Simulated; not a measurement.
# Charge state +1 of Fe_Al in AlN (F-43m)

One charge state (+1) of a substitutional impurity in AlN (F-43m), run in a cell of 54 host atoms with 1 Al taken out and 1 Fe put in.

Method: plane-wave PAW DFT, r2SCAN; relaxation and single points of a defect supercell at fixed charge in a uniform background.

### Step 1. The starting structure

The cell holds 54 atoms: 26 Al, 27 N and 1 Fe. Its edges and angles: a = 9.269 Å, b = 9.269 Å, c = 9.269 Å, α = 60.0°, β = 60.0°, γ = 60.0°. It derives from AlN (space group F-43m). Nearest the centre at fractional (0.333, 0.667, 0.667): Fe35 at 0.00 Å, N34 at 1.89 Å, N30 at 1.89 Å, N18 at 1.89 Å, N36 at 1.89 Å, Al23 at 3.09 Å, Al31 at 3.09 Å, Al5 at 3.09 Å. The cell carries charge +1.

As a file:

```xyz
54
Lattice="0.0000 6.5542 6.5542 6.5542 0.0000 6.5542 6.5542 6.5542 0.0000" Properties=species:S:1:pos:R:3 pbc="T T T"
Al    0.0000    0.0000    0.0000
N     1.0924    1.0924    1.0924
Al    2.1847    2.1847    0.0000
N     3.2771    3.2771    1.0924
Al    4.3695    4.3695    0.0000
N     5.4618    5.4618    1.0924
Al    2.1847    0.0000    2.1847
N     3.2771    1.0924    3.2771
Al    4.3695    2.1847    2.1847
N     5.4618    3.2771    3.2771
Al    6.5542    4.3695    2.1847
N     7.6466    5.4618    3.2771
Al    4.3695    0.0000    4.3695
N     5.4618    1.0924    5.4618
Al    6.5542    2.1847    4.3695
N     7.6466    3.2771    5.4618
Al    8.7389    4.3695    4.3695
N     9.8313    5.4618    5.4618
Al    0.0000    2.1847    2.1847
N     1.0924    3.2771    3.2771
Al    2.1847    4.3695    2.1847
N     3.2771    5.4618    3.2771
Al    4.3695    6.5542    2.1847
N     5.4618    7.6466    3.2771
Al    2.1847    2.1847    4.3695
N     3.2771    3.2771    5.4618
Al    4.3695    4.3695    4.3695
N     5.4618    5.4618    5.4618
Al    6.5542    6.5542    4.3695
N     7.6466    7.6466    5.4618
Al    4.3695    2.1847    6.5542
N     5.4618    3.2771    7.6466
Al    6.5542    4.3695    6.5542
N     7.6466    5.4618    7.6466
Fe    8.7389    6.5542    6.5542
N     9.8313    7.6466    7.6466
Al    0.0000    4.3695    4.3695
N     1.0924    5.4618    5.4618
Al    2.1847    6.5542    4.3695
N     3.2771    7.6466    5.4618
Al    4.3695    8.7389    4.3695
N     5.4618    9.8313    5.4618
Al    2.1847    4.3695    6.5542
N     3.2771    5.4618    7.6466
Al    4.3695    6.5542    6.5542
N     5.4618    7.6466    7.6466
Al    6.5542    8.7389    6.5542
N     7.6466    9.8313    7.6466
Al    4.3695    4.3695    8.7389
N     5.4618    5.4618    9.8313
Al    6.5542    6.5542    8.7389
N     7.6466    7.6466    9.8313
Al    8.7389    8.7389    8.7389
N     9.8313    9.8313    9.8313
```

Known beforehand: the electronic dielectric constant, 4.64, and the static one, 8.51, computed on the host (DFPT, PBEsol, on the r2SCAN cell), and a cell off the functional's own equilibrium shifts the ionic part.

The cell's shortest repeat is 9.3 Å.

### Step 2. Relaxation, r2SCAN

Each atom starts 0.05 Å or so off its site in a random direction: a symmetric start keeps its symmetry, and would miss off-centre moves and Jahn–Teller distortions. Forces are taken at one point at (¼, ¼, ¼). The cell holds 1 electron fewer than the neutral one, with a uniform background that keeps it neutral on the whole.

File qp1.relax/input.yaml:

```yaml
crystal:
  lattice:
    - [0.0, 6.55418986, 6.55418986]
    - [6.55418986, 0.0, 6.55418986]
    - [6.55418986, 6.55418986, 0.0]
  atoms:
    - { symbol: Al, position: [0.0, 0.0, 0.0] }
    - { symbol: "N", position: [0.08333333, 0.08333333, 0.08333333] }
    - { symbol: Al, position: [0.0, 0.0, 0.33333333] }
    - { symbol: "N", position: [0.08333333, 0.08333333, 0.41666667] }
    - { symbol: Al, position: [0.0, 0.0, 0.66666667] }
    - { symbol: "N", position: [0.08333333, 0.08333333, 0.75] }
    - { symbol: Al, position: [0.0, 0.33333333, 0.0] }
    - { symbol: "N", position: [0.08333333, 0.41666667, 0.08333333] }
    - { symbol: Al, position: [0.0, 0.33333333, 0.33333333] }
    - { symbol: "N", position: [0.08333333, 0.41666667, 0.41666667] }
    - { symbol: Al, position: [0.0, 0.33333333, 0.66666667] }
    - { symbol: "N", position: [0.08333333, 0.41666667, 0.75] }
    - { symbol: Al, position: [0.0, 0.66666667, 0.0] }
    - { symbol: "N", position: [0.08333333, 0.75, 0.08333333] }
    - { symbol: Al, position: [0.0, 0.66666667, 0.33333333] }
    - { symbol: "N", position: [0.08333333, 0.75, 0.41666667] }
    - { symbol: Al, position: [0.0, 0.66666667, 0.66666667] }
    - { symbol: "N", position: [0.08333333, 0.75, 0.75] }
    - { symbol: Al, position: [0.33333333, 0.0, 0.0] }
    - { symbol: "N", position: [0.41666667, 0.08333333, 0.08333333] }
    - { symbol: Al, position: [0.33333333, 0.0, 0.33333333] }
    - { symbol: "N", position: [0.41666667, 0.08333333, 0.41666667] }
    - { symbol: Al, position: [0.33333333, 0.0, 0.66666667] }
    - { symbol: "N", position: [0.41666667, 0.08333333, 0.75] }
    - { symbol: Al, position: [0.33333333, 0.33333333, 0.0] }
    - { symbol: "N", position: [0.41666667, 0.41666667, 0.08333333] }
    - { symbol: Al, position: [0.33333333, 0.33333333, 0.33333333] }
    - { symbol: "N", position: [0.41666667, 0.41666667, 0.41666667] }
    - { symbol: Al, position: [0.33333333, 0.33333333, 0.66666667] }
    - { symbol: "N", position: [0.41666667, 0.41666667, 0.75] }
    - { symbol: Al, position: [0.33333333, 0.66666667, 0.0] }
    - { symbol: "N", position: [0.41666667, 0.75, 0.08333333] }
    - { symbol: Al, position: [0.33333333, 0.66666667, 0.33333333] }
    - { symbol: "N", position: [0.41666667, 0.75, 0.41666667] }
    - { symbol: Fe, position: [0.33333333, 0.66666667, 0.66666667] }
    - { symbol: "N", position: [0.41666667, 0.75, 0.75] }
    - { symbol: Al, position: [0.66666667, 0.0, 0.0] }
    - { symbol: "N", position: [0.75, 0.08333333, 0.08333333] }
    - { symbol: Al, position: [0.66666667, 0.0, 0.33333333] }
    - { symbol: "N", position: [0.75, 0.08333333, 0.41666667] }
    - { symbol: Al, position: [0.66666667, 0.0, 0.66666667] }
    - { symbol: "N", position: [0.75, 0.08333333, 0.75] }
    - { symbol: Al, position: [0.66666667, 0.33333333, 0.0] }
    - { symbol: "N", position: [0.75, 0.41666667, 0.08333333] }
    - { symbol: Al, position: [0.66666667, 0.33333333, 0.33333333] }
    - { symbol: "N", position: [0.75, 0.41666667, 0.41666667] }
    - { symbol: Al, position: [0.66666667, 0.33333333, 0.66666667] }
    - { symbol: "N", position: [0.75, 0.41666667, 0.75] }
    - { symbol: Al, position: [0.66666667, 0.66666667, 0.0] }
    - { symbol: "N", position: [0.75, 0.75, 0.08333333] }
    - { symbol: Al, position: [0.66666667, 0.66666667, 0.33333333] }
    - { symbol: "N", position: [0.75, 0.75, 0.41666667] }
    - { symbol: Al, position: [0.66666667, 0.66666667, 0.66666667] }
    - { symbol: "N", position: [0.75, 0.75, 0.75] }
  host:
    repeats: [3, 3, 3]
    atoms:
      - { symbol: Al, position: [0.0, 0.0, 0.0] }
      - { symbol: "N", position: [0.25, 0.25, 0.25] }
total_charge: 1
basis:
  ecutwfc: 500
  xc_grid: 2
hamiltonian:
  xc: r2scan
  pseudopotentials: { kind: paw, paw: { folder: soft_1 } }
kpoints:
  mp_grid: { grid: [1, 1, 1], shift: [0.25, 0.25, 0.25] }
scf:
  occupations: { method: fixed }
  max_iter: 100
output:
  forces: true
  charged_corrections:
    epsilon: 4.64
    static_epsilon: 8.51
    defect_position: [0.333333, 0.666667, 0.666667]
relax:
  f_tol: 0.02
  max_steps: 80
  random_displacement: { amplitude: 0.05, seed: 7961 }
checkpoint:
  write: "../qp1.relax.run"
  compress: false
  write_wavefunctions: true
  write_every: 100000
```

Run with:

```
$ dft run input.yaml --threads 4 --pin off --max-ram 7536MiB --backend cpu --events-out ev --progress --plain --runs-dir out
```

Numbers of over 12 decimals in the logs are rounded to 6 here.

The log of the run:

```text
[... repeated set-up lines and file paths are left out, and long positions are rounded to six places ...]
Engine: dft, aarch64-unknown-linux-gnu
Pseudopotentials: kind: paw
Pseudopotential: Al, paw, valence charge 3, recommended cutoff 500 eV (meta_gga), soft_1/Al.paw
Pseudopotential: N, paw, valence charge 5, recommended cutoff 500 eV (meta_gga), soft_1/N.paw
Pseudopotential: Fe, paw, valence charge 16, recommended cutoff 500 eV (meta_gga), soft_1/Fe.paw
Functional definition: r2SCAN
  parameter k0 = 0.174
  parameter k1 = 0.065
  parameter a1 = 4.9479
  exchange = r2scan_x(k0 = k0, k1 = k1, a1 = a1)
  correlation = r2scan_c
Crystal: 54 atoms, lattice volume = 563.102 Å³
Basis set: ecut = 500 eV, 14331 PW (Γ), exchange–correlation on 144×144×144 points (8 copies of the dense FFT grid, shifted against one another)
Bands: 168, of which v1, the nominal top of the filled ones, is band 114 counted from 1 (113 counted from 0)
Symmetry: 1 space group operations
k-points: 1
Non-local potential: Al, projectors of the file, l = 0: 2, l = 1: 2, l = 2: 1
Non-local potential: N, projectors of the file, l = 0: 2, l = 1: 2, l = 2: 1
Non-local potential: Fe, projectors of the file, l = 0: 3, l = 1: 2, l = 2: 3, l = 3: 1
PAW form: soft (Blöchl's): semilocal exchange-correlation on the pseudo side does not see the compensation charge
PAW frozen core: Al, regenerated for the run's functional (the file was generated under x = pbe(κ = 0.804, μ = 0.219515), c = pbe(β = 0.066725))
PAW frozen core: N, regenerated for the run's functional (the file was generated under x = pbe(κ = 0.804, μ = 0.219515), c = pbe(β = 0.066725))
PAW frozen core: Fe, regenerated for the run's functional (the file was generated under x = pbe(κ = 0.804, μ = 0.219515), c = pbe(β = 0.066725))
PAW one-centre angular grid: Al, 302 points (default); XC on 160 Gauss nodes
PAW one-centre angular grid: N, 302 points (default); XC on 160 Gauss nodes
PAW one-centre angular grid: Fe, 590 points (default); XC on 160 Gauss nodes
Initial density: superposition of atomic densities (chi_scale 0.1, normalization cell, long waves kept (reshape's long-wave potential 0.24 eV rms))
Initial wavefunctions: pseudopotential atomic-orbital guess
Functional: x = r2scan, c = r2scan; τ floored in thin density (d = 2e-4 eV/Å³)
SCF iter   1: F=—  HF=-29048.431624 eV  |F-HF|=—  |Δ(HF+E_count)|=         —  Δρ=1.79e-1  dr2=2.24e2  dr2_τ=1.35e1  ethr=3.10e-3  ⟨swp⟩=4.0  Hψ=537  notcnv=0  defer=51
preconditioner: auto → Resta (q_TF=auto, 2.347 Å⁻¹)  ε∞=3.5  [insulator: Δε(μ)=0.049 eV  Ē_g=14.781 eV  n_scr=112 (ndim 8)  ℏωp=23.2 eV  f_vac=0.000  ε∞_Penn≈3.5]
SCF iter   2: F=—  HF=-29064.164100 eV  |F-HF|=—  |Δ(HF+E_count)|=    1.57e1  Δρ=2.41e-1  dr2=4.18e2  dr2_τ=7.82e0  ethr=3.10e-3  ⟨swp⟩=5.0  Hψ=428  notcnv=0  defer=52
SCF iter   3: F=—  HF=-29012.483749 eV  |F-HF|=—  |Δ(HF+E_count)|=    5.17e1  Δρ=5.19e-2  dr2=1.52e1  dr2_τ=7.50e-1  ethr=3.10e-3  ⟨swp⟩=3.0  Hψ=413  notcnv=0  defer=49
SCF iter   4: F=—  HF=-29012.592342 eV  |F-HF|=—  |Δ(HF+E_count)|=   1.09e-1  Δρ=2.83e-2  dr2=3.30e0  dr2_τ=1.83e-1  ethr=3.10e-3  ⟨swp⟩=3.0  Hψ=287  notcnv=0  defer=51
SCF iter   5: F=—  HF=-29013.108828 eV  |F-HF|=—  |Δ(HF+E_count)|=   5.16e-1  Δρ=2.03e-2  dr2=2.18e0  dr2_τ=7.89e-2  ethr=1.45e-3  ⟨swp⟩=2.0  Hψ=224  notcnv=0  defer=51
SCF iter   6: F=—  HF=-29012.941561 eV  |F-HF|=—  |Δ(HF+E_count)|=   1.67e-1  Δρ=3.69e-3  dr2=8.75e-2  dr2_τ=7.78e-3  ethr=9.55e-4  ⟨swp⟩=2.0  Hψ=181  notcnv=0  defer=51
SCF iter   7: F=—  HF=-29012.933418 eV  |F-HF|=—  |Δ(HF+E_count)|=   8.14e-3  Δρ=2.42e-3  dr2=3.88e-2  dr2_τ=1.25e-3  ethr=3.84e-5  ⟨swp⟩=2.0  Hψ=231  notcnv=0  defer=52
SCF iter   8: F=—  HF=-29012.932473 eV  |F-HF|=—  |Δ(HF+E_count)|=   9.45e-4  Δρ=1.35e-3  dr2=8.74e-3  dr2_τ=1.65e-4  ethr=1.70e-5  ⟨swp⟩=3.0  Hψ=240  notcnv=0  defer=52
SCF iter   9: F=—  HF=-29012.931775 eV  |F-HF|=—  |Δ(HF+E_count)|=   6.98e-4  Δρ=3.41e-4  dr2=6.02e-4  dr2_τ=5.53e-5  ethr=3.83e-6  ⟨swp⟩=2.0  Hψ=291  notcnv=0  defer=52
SCF iter  10: F=—  HF=-29012.931694 eV  |F-HF|=—  |Δ(HF+E_count)|=   8.10e-5  Δρ=1.03e-4  dr2=3.84e-5  dr2_τ=3.79e-6  ethr=2.64e-7  ⟨swp⟩=2.0  Hψ=232  notcnv=0  defer=52
SCF iter  11: F=—  HF=-29012.931695 eV  |F-HF|=—  |Δ(HF+E_count)|=   1.13e-6  Δρ=5.20e-5  dr2=1.23e-5  dr2_τ=7.80e-7  ethr=4.39e-9  ⟨swp⟩=4.0  Hψ=443  notcnv=0
SCF iter  12: F=-29012.931692 eV  HF=-29012.931695 eV  |F-HF|=3.64e-6  |Δ(HF+E_count)|=   4.07e-8  Δρ=2.84e-5  dr2=4.16e-6  dr2_τ=1.66e-7  ethr=4.39e-9  ⟨swp⟩=3.0  Hψ=400  notcnv=0
SCF 1 converged in 12 iterations: F = -29012.931692 eV  dr2 = 4.16e-6
  greatest PAW one-centre occupation: 1.001 electrons in one spin orbital (limit 2), on the Fe atom at site 34 (counted from 0), in its partial waves of l = 0
relax step   1: F+E_penalty+E_count = -29012.93169182 eV  Δ(F+E_penalty+E_count) = +0.000e0 eV  max|allowed force component| = 2.367e0 eV/Å  Δτ_max = 0.0000 Å  (12 SCF iters, dr2 threshold 1.00e-5 eV, accepted)
[... the SCF cycles and remarks between the steps are left out from here to the last step ...]
relax step   2: F+E_penalty+E_count = -29014.28955466 eV  Δ(F+E_penalty+E_count) = -1.358e0 eV  max|allowed force component| = 1.578e0 eV/Å  Δτ_max = 0.0483 Å  (7 SCF iters, dr2 threshold 1.00e-4 eV, accepted)
relax step   3: F+E_penalty+E_count = -29014.91398504 eV  Δ(F+E_penalty+E_count) = -6.244e-1 eV  max|allowed force component| = 7.758e-2 eV/Å  Δτ_max = 0.0670 Å  (7 SCF iters, dr2 threshold 1.00e-4 eV, accepted)
relax step   4: F+E_penalty+E_count = -29014.91623040 eV  Δ(F+E_penalty+E_count) = -2.245e-3 eV  max|allowed force component| = 2.265e-2 eV/Å  Δτ_max = 0.0064 Å  (8 SCF iters, accepted)
SCF iter   1: F=—  HF=-29014.916561 eV  |F-HF|=—  |Δ(HF+E_count)|=         —  Δρ=2.12e-4  dr2=1.18e-4  dr2_τ=3.54e-4  ethr=5.92e-7  ⟨swp⟩=4.0  Hψ=330  notcnv=0  defer=51
SCF iter   2: F=—  HF=-29014.916631 eV  |F-HF|=—  |Δ(HF+E_count)|=   7.06e-5  Δρ=1.33e-4  dr2=6.35e-5  dr2_τ=3.87e-6  ethr=5.16e-8  ⟨swp⟩=2.0  Hψ=290  notcnv=0  defer=47
SCF iter   3: F=—  HF=-29014.916405 eV  |F-HF|=—  |Δ(HF+E_count)|=   2.27e-4  Δρ=1.94e-4  dr2=2.10e-4  dr2_τ=4.77e-6  ethr=2.79e-8  ⟨swp⟩=2.0  Hψ=238  notcnv=0  defer=47  recentre
SCF iter   4: F=—  HF=-29014.916385 eV  |F-HF|=—  |Δ(HF+E_count)|=   1.92e-5  Δρ=2.33e-5  dr2=2.01e-6  dr2_τ=1.67e-7  ethr=2.79e-8  ⟨swp⟩=2.0  Hψ=238  notcnv=0  defer=47
SCF iter   5: F=—  HF=-29014.916386 eV  |F-HF|=—  |Δ(HF+E_count)|=   2.42e-7  Δρ=6.91e-6  dr2=2.22e-7  dr2_τ=2.29e-8  ethr=8.79e-10  ⟨swp⟩=2.0  Hψ=235  notcnv=0  defer=47
SCF iter   6: F=-29014.916386 eV  HF=-29014.916386 eV  |F-HF|=3.49e-10  |Δ(HF+E_count)|=   3.64e-8  Δρ=2.75e-6  dr2=2.75e-8  dr2_τ=3.32e-9  ethr=4.39e-11  ⟨swp⟩=4.0  Hψ=445  notcnv=0
SCF 5 converged in 6 iterations: F = -29014.916386 eV  dr2 = 2.75e-8
relax step   5: F+E_penalty+E_count = -29014.91638565 eV  Δ(F+E_penalty+E_count) = -1.552e-4 eV  max|allowed force component| = 9.998e-3 eV/Å  Δτ_max = 0.0014 Å  (6 SCF iters, accepted)
NSCF: frozen V_eff on 1 k-points
the band table was solved once a step of the walk had ended and its energy, with any forces and stress, was formed, with the checks that follow a solve (967 applications of the Hamiltonian). They found nothing against the state; [...]
iter 1 solved again at ethr=1.21e-11 eV; its pass at ethr=3.10e-3 eV (dr2=2.75e-8 eV) is discarded
SCF iter   1: F=—  HF=-29014.916386 eV  |F-HF|=—  |Δ(HF+E_count)|=         —  Δρ=2.75e-6  dr2=2.75e-8  dr2_τ=3.32e-9  ethr=1.21e-11  ⟨swp⟩=1.0  Hψ=470  notcnv=0
SCF iter   2: F=-29014.916386 eV  HF=-29014.916386 eV  |F-HF|=1.03e-9  |Δ(HF+E_count)|=   4.87e-9  Δρ=1.65e-6  dr2=1.20e-8  dr2_τ=7.16e-10  ethr=1.21e-11  ⟨swp⟩=3.0  Hψ=400  notcnv=0
SCF 6 converged in 2 iterations: F = -29014.916386 eV  dr2 = 1.20e-8
NSCF: frozen V_eff on 1 k-points
the band table was solved once a step of the walk had ended and its energy, with any forces and stress, was formed, with the checks that follow a solve (663 applications of the Hamiltonian). They found nothing against the state; [...]
SCF converged after 2 iterations
Free energy (F): -29014.916386 eV
Harris-Foulkes:  -29014.916386 eV  (|F-HF|=1.03e-9)
Internal energy: -29014.916386 eV  (E = F + TS)
E sigma→0 (E₀):  -29014.916386 eV
Fermi energy:    7.856169 eV
--- Per-component energies (eV) ---
  E_band       = -76.207137
  E_kinetic    = 4547.742848
  E_local      = -9939.864491  (includes V_loc(G=0)·N_el)
  E_nonlocal   = 1454.434276
  E_hartree    = 3985.539709
  E_xc         = -2656.019974
  E_vxc        = -3287.227449  (∫ρ·V_xc dr)
  E_paw        = -17248.890412  (= ΣΔE_a)
  E_vpaw       = -1000.771610  (= ΣTr[D̂ρ^β])
  E_aug_tail   = -0.001275  (compensation charges beyond the density's cutoff)
  E_vtau       = 178.405694  (kinetic-family band-sum trace: ∫τ·v_τ [+ j·A + Jᵃ·Aᵃ] dr)
  E_ewald      = -9155.206531
  E_core_change = -2.650534  (= ΣΔE_core)
  E_smearing   = -0.000000  (= −TS)
  E_closure    = -0.000000  (closes the sum)
  E_deformation_potential = 17.331051  (in the stress; not in F)
  Σ components = -29014.916386   (vs F -29014.916386, Δ=0.00e0)
--- Forces (eV/Å), atoms counted from 1 ---
  atom   1  Al    -0.00121720    -0.00218228     0.00049170
  atom   2  N      0.00171068     0.00017204     0.00043422
  [... 2 atoms left out ...]
  atom   5  Al     0.00352403    -0.00245131    -0.00043346
  [... 7 atoms left out ...]
  atom  13  Al     0.00152500     0.00038409    -0.00001043
  [... 4 atoms left out ...]
  atom  18  N     -0.00466203     0.00458828     0.00413473
  [... 4 atoms left out ...]
  atom  23  Al    -0.00097246     0.00029656     0.00079409
  [... 6 atoms left out ...]
  atom  30  N     -0.00376407     0.00569431    -0.00175958
  atom  31  Al    -0.00142720     0.00037398    -0.00096256
  [... 2 atoms left out ...]
  atom  34  N      0.00064386     0.00158405     0.00238184
  atom  35  Fe     0.00282153    -0.00994225    -0.00075788
  atom  36  N      0.00086577     0.00215702     0.00184310
  [... 16 atoms left out ...]
  atom  53  Al     0.00063553    -0.00036896     0.00013320
  [... 1 atom left out ...]
  max |Σ_I F_I| component: 9.72e-3 eV/Å
--- Charged-cell corrections in eV (Makov–Payne, q = +1.000 e, ε = 8.510) ---
  F (periodic)     = -29014.916386  (uncorrected; the corrections below are reported, never added to it)
  E_corr1          = +0.295917  (monopole, q²α_M/2εL)
  F Makov-Payne    = -29014.620469  (F + E_corr1; no measured alignment; for a localised charge, not one spread in a band: unchecked)
  no potential alignment in this run, which stands beside a crystal: run the host's input off dft write-host-input, and read the two finished runs by dft place-levels (neither reads a slab, a wire or a sheet, whose cell leaves a vacuum)
--- Band table (eV) ---
  k-point 0: bands = ["-82.3728", "-47.1336", "-47.1320", "-47.1146", [... 160 left out ...] "17.9955", "18.0253", "18.1352", "18.1354"]
--- Relaxed structure (5 steps of the walk, 5 accepted, 0 SCFs on fresh bases) ---
  F+E_penalty+E_count = -29014.91638565 eV   max|allowed force component| = 9.998e-3 eV/Å
  atoms:
    - { symbol: Al, position: [-0.001023, 0.000403, 0.000656] }
    - { symbol: N, position: [0.082919, 0.083517, 0.083750] }
    [... 2 atoms left out ...]
    - { symbol: Al, position: [-5.7117837511608e-6, 0.003854, 0.664725] }
    [... 7 atoms left out ...]
    - { symbol: Al, position: [-2.969807161390392e-5, 0.664503, 0.004095] }
    [... 4 atoms left out ...]
    - { symbol: N, position: [0.088458, 0.748281, 0.748517] }
    [... 4 atoms left out ...]
    - { symbol: Al, position: [0.330865, 0.002981, 0.664933] }
    [... 6 atoms left out ...]
    - { symbol: N, position: [0.414387, 0.422406, 0.748476] }
    - { symbol: Al, position: [0.330874, 0.664721, 0.003184] }
    [... 2 atoms left out ...]
    - { symbol: N, position: [0.414396, 0.748260, 0.422597] }
    - { symbol: Fe, position: [0.332315, 0.666122, 0.666392] }
    - { symbol: N, position: [0.413963, 0.747824, 0.748035] }
    [... 16 atoms left out ...]
    - { symbol: Al, position: [0.669126, 0.664713, 0.664930] }
    [... 1 atom left out ...]
```

Wall time 47 s (4 threads of Arm Neoverse V2, shared host); peak memory 1.2 GiB.

Relaxation path:

| step | energy less that of the first step (eV) | largest force component (eV/Å) |
| --- | --- | --- |
| 1 | 0.0000 | 2.3666 |
| 2 | -1.3579 | 1.5777 |
| 3 | -1.9823 | 0.0776 |
| 4 | -1.9845 | 0.0227 |
| 5 | -1.9847 | 0.0100 |

The atoms that moved most (Å, from the sites as typed, ahead of the random displacement, the mean shift of all atoms taken out):

| atom | dx | dy | dz | length |
| --- | --- | --- | --- | --- |
| N36 | -0.029 | -0.029 | -0.029 | 0.050 |
| N30 | 0.026 | -0.023 | 0.026 | 0.043 |
| N34 | 0.026 | 0.026 | -0.023 | 0.043 |
| N18 | -0.023 | 0.025 | 0.025 | 0.043 |
| Al29 | -0.015 | -0.026 | -0.015 | 0.033 |
| Al33 | -0.015 | -0.015 | -0.026 | 0.033 |
| Al17 | -0.026 | -0.015 | -0.015 | 0.033 |
| Al21 | 0.028 | -0.011 | 0.011 | 0.032 |

The largest force component ends at 0.0100 eV/Å, within the tolerance of 0.02 eV/Å. The energy fell by 1.98 eV, counted from the randomly displaced start.

Neighbours of Fe35 at the end:

| atom | distance (Å) |
| --- | --- |
| N30 | 1.845 |
| N34 | 1.845 |
| N18 | 1.846 |
| N36 | 1.854 |
| Al29 | 3.101 |
| Al17 | 3.101 |
| Al33 | 3.101 |
| Al25 | 3.105 |
| Al47 | 3.105 |
| Al13 | 3.106 |
| Al5 | 3.106 |
| Al51 | 3.106 |
| Al21 | 3.106 |
| Al31 | 3.109 |
| Al53 | 3.109 |
| Al23 | 3.109 |

(Continued in part 2 of 2.)

[Logs are printed without paths, hosts, clocks, repeated set-up lines and the standing remarks that a program may print on its own settings, such as how far it seeks lower states.]

[Hosts, paths, dates, database ids (printed as entryN), source tags and the programs' standing remarks are cut or masked in the printed files.]

[A defect's name tells the site on which it was built; relaxed atoms can leave that site.]

[For some hosts the program warned that the k-mesh of the response run may be too coarse for force constants and the static dielectric constant; such warnings are not shown here.]
